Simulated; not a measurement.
# What YZn (Fm-3m) distorts into

Which phase does YZn (Fm-3m) fall into along its unstable mode, and how much energy does it gain?

Program: an electronic-structure code. Level of theory: DFT PBEsol, scalar-relativistic, plane waves, PAW; PAW set soft_1. Results are calculated unless marked as measured.

## (1) Starting point

It takes space group Fm-3m (No. 225, cubic). The conventional cell has a = 5.830 Å, b = 5.830 Å, c = 5.830 Å, α = 90.00°, β = 90.00°, γ = 90.00°. Nearest to Y lie 6 Zn at 2.91 Å. Nearest to Zn lie 6 Y at 2.91 Å. Farther neighbours are not listed.

## (2) The dispersion

The cell comes from relaxations at this level that are not shown. Stability and thermal properties need the whole zone. Linear response on a 4×4×4 q mesh gives force constants as far as a supercell of that size would.

The input, input.yaml:

```yaml
crystal:
  lattice:
    - [0.0, 2.9149133251, 2.9149133251]
    - [2.9149133251, 0.0, 2.9149133251]
    - [2.9149133251, 2.9149133251, 0.0]
  atoms:
    - { symbol: "Y", position: [0.0, 0.0, 0.0] }
    - { symbol: Zn, position: [0.5, 0.5, 0.5] }
kpoints:
  mp_grid: { grid: [12, 12, 12] }
hamiltonian:
  xc: pbesol
  pseudopotentials: { kind: paw, paw: { folder: soft_1 }, xc_functional: pbe }
scf:
  occupations: { method: methfessel_paxton, width: 0.2 }
output:
  eigenvalues: true
phonons:
  method: dfpt
  qmesh: [4, 4, 4]
  temperatures: { t_max: 1000, t_step: 50 }
  qpath:
    path:
      - [[0.0, 0.0, 0.0], [0.5, 0.0, 0.5], [0.625, 0.25, 0.625]]
      - [[0.375, 0.375, 0.75], [0.0, 0.0, 0.0], [0.5, 0.5, 0.5], [0.5, 0.25, 0.75], [0.5, 0.0, 0.5]]
    npoints: 10
```

Launch:

```sh
$ dft run input.yaml --threads 4 --pin off --max-ram 10240MiB --backend cpu --events-out ev --progress --plain --runs-dir out
```

Numbers of over 12 decimals in the logs are rounded to 6 here.

The log of the run:

```text
Engine: dft, aarch64-unknown-linux-gnu
Pseudopotentials: kind: paw
Pseudopotential: Y, paw, valence charge 11, recommended cutoff 420 eV (normal), soft_1/Y.paw
Pseudopotential: Zn, paw, valence charge 12, recommended cutoff 420 eV (normal), soft_1/Zn.paw
Functional definition: PBEsol
  exchange = pbesol_x
  correlation = pbesol_c
Crystal: 2 atoms, lattice volume = 49.534 Å³
Basis set: ecut = 420 eV, 941 PW (Γ), exchange–correlation on 60×60×60 points (8 copies of the dense FFT grid, shifted against one another)
Bands: 16, of which v1, the nominal top of the filled ones, is band 12 counted from 1 (11 counted from 0)
Symmetry: 48 space group operations
k-points: 72 of 1728
Non-local potential: Y, projectors of the file, l = 0: 3, l = 1: 2, l = 2: 2, l = 3: 1
Non-local potential: Zn, projectors of the file, l = 0: 2, l = 1: 2, l = 2: 3, l = 3: 1
PAW form: soft (Blöchl's): semilocal exchange-correlation on the pseudo side does not see the compensation charge
PAW frozen core: Y, regenerated for the run's functional, and the local potential with it (the file was generated under x = pbe(κ = 0.804, μ = 0.219515), c = pbe(β = 0.066725))
PAW frozen core: Zn, regenerated for the run's functional, and the local potential with it (the file was generated under x = pbe(κ = 0.804, μ = 0.219515), c = pbe(β = 0.066725))
PAW one-centre angular grid: Y, 590 points (default); XC on 64 Gauss nodes
PAW one-centre angular grid: Zn, 590 points (default); XC on 64 Gauss nodes
Initial density: superposition of atomic densities (chi_scale 0.1, normalization cell, long waves kept (reshape's long-wave potential 0.00 eV rms))
Initial wavefunctions: pseudopotential atomic-orbital guess
Functional: x = pbesol(κ = 0.804, μ = 0.123457), c = pbesol(β = 0.046)
SCF iter   1: F=—  HF=-7076.818146 eV  |F-HF|=—  |Δ(HF+E_count)|=         —  Δρ=8.80e-2  dr2=2.95e0  ethr=3.10e-3  ⟨swp⟩=4.9  Hψ=6008  notcnv=0
preconditioner: auto → Kerker (q_TF=auto, 2.401 Å⁻¹)  [metal: Δε(μ)=0.002 eV  Ē_g=11.839 eV  σ=0.200 eV  W_gap=0.01  n_scr=14 (ndim 8)  ℏωp=24.2 eV  f_vac=0.000  D(μ)=2.15/eV (n_scr^D=14)]
SCF iter   2: F=—  HF=-7076.288757 eV  |F-HF|=—  |Δ(HF+E_count)|=   5.29e-1  S|Δr|=    0.00e0  Δρ=3.35e-2  dr2=1.90e-1  ethr=3.10e-3  ⟨swp⟩=2.1  Hψ=2592  notcnv=0  defer=7
SCF iter   3: F=—  HF=-7076.125488 eV  |F-HF|=—  |Δ(HF+E_count)|=   1.63e-1  S|Δr|=    0.00e0  Δρ=1.18e-2  dr2=1.10e-1  ethr=8.25e-4  ⟨swp⟩=2.0  Hψ=2555  notcnv=0  defer=7
SCF iter   4: F=—  HF=-7076.099871 eV  |F-HF|=—  |Δ(HF+E_count)|=   2.56e-2  S|Δr|=    0.00e0  Δρ=6.13e-3  dr2=1.26e-2  ethr=4.76e-4  ⟨swp⟩=2.0  Hψ=2089  notcnv=0  defer=7
SCF iter   5: F=—  HF=-7076.103324 eV  |F-HF|=—  |Δ(HF+E_count)|=   3.45e-3  S|Δr|=    0.00e0  Δρ=2.61e-3  dr2=1.93e-3  ethr=5.47e-5  ⟨swp⟩=2.0  Hψ=1749  notcnv=0  defer=7
SCF iter   6: F=—  HF=-7076.102859 eV  |F-HF|=—  |Δ(HF+E_count)|=   4.64e-4  S|Δr|=    0.00e0  Δρ=3.87e-4  dr2=6.64e-5  ethr=8.38e-6  ⟨swp⟩=2.0  Hψ=2021  notcnv=0  defer=7
SCF iter   7: F=—  HF=-7076.102849 eV  |F-HF|=—  |Δ(HF+E_count)|=   1.01e-5  S|Δr|=    0.00e0  Δρ=1.75e-4  dr2=9.77e-6  ethr=2.89e-7  ⟨swp⟩=1.7  Hψ=1229  notcnv=0  defer=7
SCF iter   8: F=—  HF=-7076.102848 eV  |F-HF|=—  |Δ(HF+E_count)|=   1.35e-6  S|Δr|=    0.00e0  Δρ=1.99e-5  dr2=1.28e-7  ethr=4.25e-8  ⟨swp⟩=2.0  Hψ=1553  notcnv=0  defer=7
SCF iter   9: F=—  HF=-7076.102848 eV  |F-HF|=—  |Δ(HF+E_count)|=   1.71e-7  S|Δr|=    0.00e0  Δρ=8.36e-7  dr2=2.12e-10  ethr=5.56e-10  ⟨swp⟩=2.0  Hψ=1678  notcnv=0  defer=7
SCF iter  10: F=-7076.102848 eV  HF=-7076.102848 eV  |F-HF|=1.82e-12  |Δ(HF+E_count)|=  1.44e-10  S|Δr|=    0.00e0  Δρ=1.58e-7  dr2=7.09e-12  ethr=1.00e-12  ⟨swp⟩=4.5  Hψ=6015  notcnv=0
SCF 1 converged in 10 iterations: F = -7076.102848 eV  dr2 = 7.09e-12
  greatest PAW one-centre occupation: 0.992 electrons in one spin orbital (limit 2), on the Y atom at site 0 (counted from 0), in its partial waves of l = 0
phonons: the bands overlap, so this run is a metal and interpolates without the dipole-dipole term. If the crystal is really an insulator or semiconductor, its LO-TO splitting is missing
NSCF: frozen V_eff on 72 k-points
NSCF: frozen V_eff on 163 k-points
DFPT response loops at q = (0, 0, 0) (fractional): preconditioner auto → Kerker (q_TF=auto, 2.401 Å⁻¹) (partly filled bands, converged f_vac=0.000); β = 1.00, the filter's whole step (`scf.mixing.beta` (0.50) is not read by the response loops under this deck's `scf.mixing.preconditioner`; to damp them name `kerker` or `kerker_dos`, under which they read `scf.mixing.beta`, and type it under 1.00, their step now; both keys bind the ground state too); Broyden in place of MSR1
NSCF: frozen V_eff on 1872 k-points
DFPT response loops at q = (0, 0, 0.25) (fractional): mixed as the last ones told, above
NSCF: frozen V_eff on 952 k-points
DFPT response loops at q = (0, 0, -0.5) (fractional): mixed as the last ones told, above
NSCF: frozen V_eff on 1020 k-points
DFPT response loops at q = (0, 0.25, 0.25) (fractional): mixed as the last ones told, above
NSCF: frozen V_eff on 3456 k-points
DFPT response loops at q = (0, 0.25, -0.5) (fractional): mixed as the last ones told, above
NSCF: frozen V_eff on 1872 k-points
DFPT response loops at q = (0, 0.25, -0.25) (fractional): mixed as the last ones told, above
NSCF: frozen V_eff on 560 k-points
DFPT response loops at q = (0, -0.5, -0.5) (fractional): mixed as the last ones told, above
NSCF: frozen V_eff on 1020 k-points
DFPT response loops at q = (0.25, -0.5, -0.25) (fractional): mixed as the last ones told, above
SCF converged after 10 iterations
Stability not checked: this state was not tested for a lower state beside it, because cold or Methfessel-Paxton smearing, or corrected tetrahedra, fill the levels in a way that the test cannot read (fill_not_monotonic; see scf.lower_state_search)
Free energy (F): -7076.102848 eV
Harris-Foulkes:  -7076.102848 eV  (|F-HF|=1.82e-12)
Internal energy: -7076.103072 eV  (E = F + TS)
E sigma→0 (E₀):  -7076.102904 eV
Entropy (-TS):   0.000224 eV (0.112 meV/atom)
Fermi energy:    9.061016 eV
--- Per-component energies (eV) ---
  E_band       = -95.731896
  E_kinetic    = 463.362308
  E_local      = -2612.870070  (includes V_loc(G=0)·N_el)
  E_nonlocal   = 843.522066
  E_hartree    = 959.716362
  E_xc         = -254.873795
  E_vxc        = -256.023286  (∫ρ·V_xc dr)
  E_paw        = -4620.102003  (= ΣΔE_a)
  E_vpaw       = -453.155302  (= ΣTr[D̂ρ^β])
  E_aug_tail   = -0.000221  (compensation charges beyond the density's cutoff)
  E_ewald      = -1855.803849
  E_core_change = 0.946129  (= ΣΔE_core)
  E_smearing   = 0.000224  (= −TS)
  E_closure    = 0.000000  (closes the sum)
  Σ components = -7076.102848   (vs F -7076.102848, Δ=0.00e0)
--- Band table (eV; the first three rows and the last of 72) ---
  k-point 0: bands = [... 8 lower, 1.8877, 2.4518, 10.7636, 10.7636, 10.7636, 11.8484, 11.8484, 14.1806]
  k-point 1: bands = [... 8 lower, 1.8933, 2.5640, 10.5168, 10.7635, 10.7635, 11.5793, 11.5793, 13.9236]
  k-point 2: bands = [... 8 lower, 1.9086, 2.8944, 9.8596, 10.5139, 10.5139, 11.4122, 11.4122, 13.4758]
  k-point 71: bands = [... 8 lower, 2.0111, 5.2571, 8.4477, 8.4477, 9.0287, 12.9229, 12.9229, 13.2213]
--- Phonons (Γ-DFPT): 2 representative perturbations + reference (Σ response iterations 7) ---
  ASR residual: 1.303e-4 → 0.000e0 eV/Å²; symmetrization residual: 3.740e-6 eV/Å²
  ASR residual per site (eV/Å²): 2.13e-5 1.30e-4
  Γ frequencies (cm⁻¹): 0.00 0.00 0.00 155.59 155.59 155.59
--- Phonons (arbitrary-q DFPT): 8 irreducible q on the 4×4×4 mesh ---
  q = [0.0000, 0.0000, 0.0000] (star 1, of the zone-centre solve; hermiticity 2.23e-6, symmetrization 2.24e-12): -0.00 0.00 0.00 155.59 155.59 155.59
  q = [0.0000, 0.0000, 0.2500] (star 8, 2 solved perturbations on 936 of 1728 k-point pairs; hermiticity 1.64e-6, symmetrization 5.95e-13): 68.07 68.07 70.61 144.65 144.65 147.83
  q = [0.0000, 0.0000, -0.5000] (star 4, 2 solved perturbations on 476 of 1728 k-point pairs; hermiticity 8.82e-14, symmetrization 3.24e-13): 107.22 107.22 112.31 120.31 125.97 125.97
  q = [0.0000, 0.2500, 0.2500] (star 6, 4 solved perturbations in 1608 linear systems a pass and spin channel, the states on 510 of 1728 k-point pairs; hermiticity 3.00e-6, symmetrization 1.96e-13): -41.43 -41.43 105.21 133.13 159.28 159.28
  q = [0.0000, 0.2500, -0.5000] (star 24, 4 solved perturbations in 5328 linear systems a pass and spin channel, the states on 1728 of 1728 k-point pairs; hermiticity 2.77e-6, symmetrization 1.30e-13): 26.00 36.75 40.81 153.94 155.90 163.37
  q = [0.0000, 0.2500, -0.2500] (star 12, 4 solved perturbations in 2892 linear systems a pass and spin channel, the states on 936 of 1728 k-point pairs; hermiticity 1.39e-6, symmetrization 1.95e-13): -61.32 100.50 112.72 130.94 132.77 166.66
  q = [0.0000, -0.5000, -0.5000] (star 3, 4 solved perturbations in 886 linear systems a pass and spin channel, the states on 280 of 1728 k-point pairs; hermiticity 1.51e-6, symmetrization 7.36e-13): -64.07 -64.07 -62.51 167.25 167.25 175.02
  q = [0.2500, -0.5000, -0.2500] (star 6, 4 solved perturbations in 1544 linear systems a pass and spin channel, the states on 510 of 1728 k-point pairs; hermiticity 5.02e-7, symmetrization 2.81e-13): -70.46 -70.46 104.65 123.33 167.30 167.30
  sum rule: each row above includes the acoustic sum rule's correction from the zone centre's row sums; it moved no ω² by more than (0.74 cm⁻¹)²
  mesh force constants: q→R imaginary residual 7.87e-18; ASR residual 1.303e-4 → 0.000e0 eV/Å²; symmetrization residual 6.217e-15 eV/Å²
  interpolated dispersion: 62 rows × 6 modes
  density of states and harmonic sums: on the 20×20×20 q-mesh, interpolated from the force constants of a 4×4×4 supercell (no non-analytic term)
  largest difference from the sums on the solved wave vectors: F 1.08e-1 eV, S 1.40e-4 and C_V 3.29e-5 eV/K
  zero-point energy: 0.036712 eV/cell   skipped modes (ω ≤ 0): 295, of them read as no rigid motion or as one in doubt: 292 (1.117e0 modes/cell left out, lowest -70.46 cm⁻¹)   left out of the sums: 1.86e-1 of the cell's modes: C_V's classical limit lies that fraction below 3 k_B per atom; for a crystal, a wire or a layer, F and S can be off by more, and a phonons.interpolated_qmesh denser along its periods is the remedy for the sampling
```

It took 5.8 min on 4 threads of Arm Neoverse V1, shared host; peak memory 3.3 GiB.

Numbers from this step:

```yaml
volume_per_atom: 24.77 Å³
gap_on_the_k_mesh: 0 eV
sum_rule_residual_before_enforcement: 1.30e-4 eV/Å²
lowest_frequency_on_the_path: -70.48 cm⁻¹
point_group: m-3m
highest_frequency_on_the_path_or_at_a_solved_wavevector: 175.0 cm⁻¹
highest_optical_mode_at_the_zone_centre_no_lo_to_term: 155.6 cm⁻¹
lowest_optical_zone_centre_mode: 155.6 cm⁻¹
lowest_mode_on_the_q_mesh_acoustic_modes_at_gamma_apart: -70.46 cm⁻¹
```

Frequencies (cm⁻¹) solved at each irreducible wavevector; negative means imaginary. Frequencies by wavevector, by row:

```
q in reciprocal lattice units  star  mode 1  mode 2  mode 3  mode 4  mode 5  mode 6
                        0 0 0     1       0       0       0   155.6   155.6   155.6
                     0 0 0.25     8    68.1    68.1    70.6   144.7   144.7   147.8
                     0 0 -0.5     4   107.2   107.2   112.3   120.3     126     126
                  0 0.25 0.25     6   -41.4   -41.4   105.2   133.1   159.3   159.3
                  0 0.25 -0.5    24      26    36.8    40.8   153.9   155.9   163.4
                 0 0.25 -0.25    12   -61.3   100.5   112.7   130.9   132.8   166.7
                  0 -0.5 -0.5     3   -64.1   -64.1   -62.5   167.2   167.2     175
              0.25 -0.5 -0.25     6   -70.5   -70.5   104.7   123.3   167.3   167.3
```

Interpolated from a 4×4×4 q mesh. Phonon branches along the path, in cm⁻¹:

| point | branch 1 | branch 2 | branch 3 | branch 4 | branch 5 | branch 6 |
| --- | --- | --- | --- | --- | --- | --- |
| Γ | 0 | 0 | 0 | 156 | 156 | 156 |
| halfway | -41 | -41 | 105 | 133 | 159 | 159 |
| X | -64 | -64 | -62 | 167 | 167 | 175 |
| halfway | -64 | -54 | -53 | 164 | 164 | 174 |
| U | -67 | 18 | 33 | 156 | 157 | 171 |
| jump to K | -67 | 18 | 33 | 156 | 157 | 171 |
| halfway | -48 | 101 | 104 | 128 | 137 | 162 |
| Γ | 0 | 0 | 0 | 156 | 156 | 156 |
| halfway | 68 | 68 | 71 | 145 | 145 | 148 |
| L | 107 | 107 | 112 | 120 | 126 | 126 |
| halfway | 26 | 26 | 107 | 126 | 158 | 161 |
| W | -70 | -70 | 105 | 123 | 167 | 167 |
| halfway | -68 | -66 | 31 | 155 | 166 | 172 |
| X | -64 | -64 | -62 | 167 | 167 | 175 |

The phonon branches as a text plot (rows in cm⁻¹):

```
    170 |         **************                        *********
    160 |*********     ****     *********            ****     *
    149 | **    *          *      ****   ****       **       *
    139 |   *               *** **           **    *        *
    129 |    ***               **              **********  *
    119 |                      *                 **      **
    109 |    ***             ****               ***********
     98 |                    ** *              *  *        *
     88 |   *   *           *    *            *    *
     78 |                   *                *      *
     68 |                  *      **        *       *       *
     57 |  *     *         *               *         *       *
     47 |                           *     *
     37 |                 *               *
     27 | *                          *   *            *
     16 |                 *          *  *
      6 |                *
     -4 |**                          ***
    -14 |  *                        *
    -24 |   *     **     *        **                          *
    -35 |    **         *        *                     *
    -45 |      **       *       *
    -55 |        ****  *       *                        *      *
    -65 |           ***********                          ********
         Γ           X  U|K            Γ         L        W     X
```

Symmetry leaves 8 wavevectors to solve. The lowest mode among them, the acoustic zeros apart, lies at q = (0.25, -0.5, -0.25) and is imaginary, 70.5i cm⁻¹, so the energy falls along it.

## (3) The mode frozen in, largest atomic shift 0 Å

The mode followed lies at q = (0.25, -0.5, -0.25) with frequency 70.5i cm⁻¹ and is 2-fold degenerate, the softest among the wavevectors solved. At small amplitude the distorted cell has space group no. 121 by a symmetry search on the positions. The undistorted cell that holds it gives the zero of energy on the same k mesh.

System of this step: YZn. It takes space group Fm-3m (No. 225, cubic). Conventional cell: a = 5.830 Å, b = 5.830 Å, c = 5.830 Å, α = 90.00°, β = 90.00°, γ = 90.00°. Nearest to Y lie 6 Zn at 2.91 Å. Nearest to Zn lie 6 Y at 2.91 Å. Farther neighbours are not listed.

input.yaml, the sections that differ from step 2:

```yaml
crystal:
  lattice:
    - [0.0, 0.0, -5.8298266502]
    - [5.8298266502, 0.0, 0.0]
    - [2.9149133251, -5.8298266502, -2.9149133251]
  atoms:
    - { symbol: "Y", position: [0.75, 0.25, 0.5] }
    - { symbol: "Y", position: [0.25, 0.75, 0.5] }
    - { symbol: "Y", position: [0.5, 0.5, 0.0] }
    - { symbol: "Y", position: [0.0, 0.0, 0.0] }
    - { symbol: Zn, position: [0.5, 0.0, 0.0] }
    - { symbol: Zn, position: [0.0, 0.5, 0.0] }
    - { symbol: Zn, position: [0.25, 0.25, 0.5] }
    - { symbol: Zn, position: [0.75, 0.75, 0.5] }
kpoints:
  mp_grid: { grid: [8, 8, 8] }
output:
  forces: true
  stress: true
  eigenvalues: true
# hamiltonian, scf: as in step 2
# phonons: removed
```

The log of the run:

```text
[...]
Crystal: 8 atoms, lattice volume = 198.138 Å³
Basis set: ecut = 420 eV, 3827 PW (Γ), exchange–correlation on 80×80×96 points (8 copies of the dense FFT grid, shifted against one another)
Bands: 56, of which v1, the nominal top of the filled ones, is band 46 counted from 1 (45 counted from 0)
Symmetry: 64 space group operations
[...]
k-points: 59 of 512
[...]
k-point 0: bands = [... 42 lower, 8.4476, 8.4476, 8.4476, 9.0282, 9.0282, 9.1115, 10.7637, 10.7637, ... 6 higher]
  k-point 1: bands = [... 42 lower, 8.3421, 8.6138, 8.6138, 9.1554, 9.3059, 9.3059, 10.6667, 10.7360, ... 6 higher]
  k-point 2: bands = [... 42 lower, 8.2898, 8.8244, 8.8244, 9.2852, 10.0277, 10.0277, 10.4159, 10.4423, ... 6 higher]
  k-point 58: bands = [... 42 lower, 7.0654, 7.0654, 9.0865, 9.0865, 9.0865, 9.0865, 9.3187, 9.3187, ... 6 higher]
[key lines of the parts left out:]
SCF converged after 9 iterations
Free energy (F): -28304.411257 eV
Fermi energy:    9.062408 eV
P = ⅓ Tr σ = -0.0197 GPa (-0.197 kbar)
```

The job ended after 11 s (4 threads; peak memory 0.87 GiB).

This step gave:

| Quantity | Value |
| --- | --- |
| pressure | -0.01967 GPa |
| energy from the undistorted cell | 0 meV/atom |

The run ends at a pressure of -0.02 GPa.

## (4) The mode frozen in, largest atomic shift 0.45 Å

The atoms are moved along the unstable eigenvector, the largest shift by 0.45 Å, with the cell fixed.

input.yaml, the sections that differ from step 3:

```yaml
crystal:
  lattice:
    - [0.0, 0.0, -5.8298266502]
    - [5.8298266502, 0.0, 0.0]
    - [2.9149133251, -5.8298266502, -2.9149133251]
  atoms:
    - { symbol: "Y", position: [0.7008461418, 0.2008461418, 0.5] }
    - { symbol: "Y", position: [0.2991538582, 0.7991538582, 0.5] }
    - { symbol: "Y", position: [0.5491538582, 0.4508461418, 0.0] }
    - { symbol: "Y", position: [-0.0491538582, 0.0491538582, 0.0] }
    - { symbol: Zn, position: [0.4454189514, -0.0545810486, 0.0] }
    - { symbol: Zn, position: [0.0545810486, 0.5545810486, 0.0] }
    - { symbol: Zn, position: [0.1954189514, 0.3045810486, 0.5] }
    - { symbol: Zn, position: [0.8045810486, 0.6954189514, 0.5] }
# kpoints, hamiltonian, scf, output: as in step 3
```

The log of the run:

```text
[...]
Crystal: 8 atoms, lattice volume = 198.138 Å³
Basis set: ecut = 420 eV, 3827 PW (Γ), exchange–correlation on 80×80×96 points (8 copies of the dense FFT grid, shifted against one another)
Bands: 56, of which v1, the nominal top of the filled ones, is band 46 counted from 1 (45 counted from 0)
Symmetry: 8 space group operations
[...]
k-points: 59 of 512 (time reversal used)
[...]
k-point 0: bands = [... 42 lower, 8.3884, 8.4555, 8.5815, 9.1285, 9.1343, 9.1343, 10.3892, 10.6303, ... 6 higher]
  k-point 1: bands = [... 42 lower, 8.3533, 8.4937, 8.7355, 9.1303, 9.3642, 9.3642, 10.3245, 10.5160, ... 6 higher]
  k-point 2: bands = [... 42 lower, 8.2547, 8.5744, 8.9742, 9.1438, 9.9046, 9.9046, 10.1573, 10.3723, ... 6 higher]
  k-point 58: bands = [... 42 lower, 7.3136, 7.3695, 8.6794, 9.2475, 9.2475, 9.4208, 9.6911, 9.6911, ... 6 higher]
[key lines of the parts left out:]
SCF converged after 9 iterations
Free energy (F): -28304.889846 eV
Fermi energy:    9.144588 eV
P = ⅓ Tr σ = -2.0597 GPa (-20.597 kbar)
```

Wall time 17 s (4 threads); peak memory 0.8 GiB.

Numbers from this step:

* pressure: -2.060 GPa
* energy from the undistorted cell: -59.54 meV/atom

The energy, extrapolated to zero smearing, is -59.54 meV/atom against the undistorted cell.

The run ends at a pressure of -2.06 GPa, with forces up to 0.42 eV/Å.

## (5) Energy along the mode, all amplitudes (two of the runs are shown above)

An imaginary frequency means negative curvature, so the energy should fall and then rise again as anharmonic terms take over.

This step gave:

```
depth at the lowest point sampled  : 59.54 meV/atom
largest atomic shift at that point : 0.45 Å
```

The energy from the parent by largest atomic shift:

| largest atomic shift (Å) | energy from the parent (meV/atom) |
| --- | --- |
| 0.000 | 0 |
| 0.040 | -1.01 |
| 0.080 | -3.97 |
| 0.140 | -11.6 |
| 0.220 | -25.9 |
| 0.320 | -45.2 |
| 0.450 | -59.5 |
| 0.600 | -35.0 |

Displacement at unit largest shift by atom:

| atom | x (Å) | y (Å) | z (Å) | size |
| --- | --- | --- | --- | --- |
| Y1 | -0.637 | 0.000 | 0.637 | 0.901 |
| Y2 | 0.637 | 0.000 | -0.637 | 0.901 |
| Y3 | -0.637 | 0.000 | -0.637 | 0.901 |
| Y4 | 0.637 | 0.000 | 0.637 | 0.901 |
| Zn5 | -0.707 | 0.000 | 0.707 | 1.000 |
| Zn6 | 0.707 | 0.000 | -0.707 | 1.000 |
| Zn7 | 0.707 | 0.000 | 0.707 | 1.000 |
| Zn8 | -0.707 | 0.000 | -0.707 | 1.000 |

The lowest of the steps tried is at 0.45 Å, 59.5 meV/atom below the parent; the bottom of the well need not coincide with a step.

[end of part 1 of 2]

[Logs are printed without paths, hosts, clocks, repeated set-up lines and the standing remarks that a program may print on its own settings, such as how far it seeks lower states.]

[Hosts, paths, dates, database ids (printed as entryN), source tags and the programs' standing remarks are cut or masked in the printed files.]
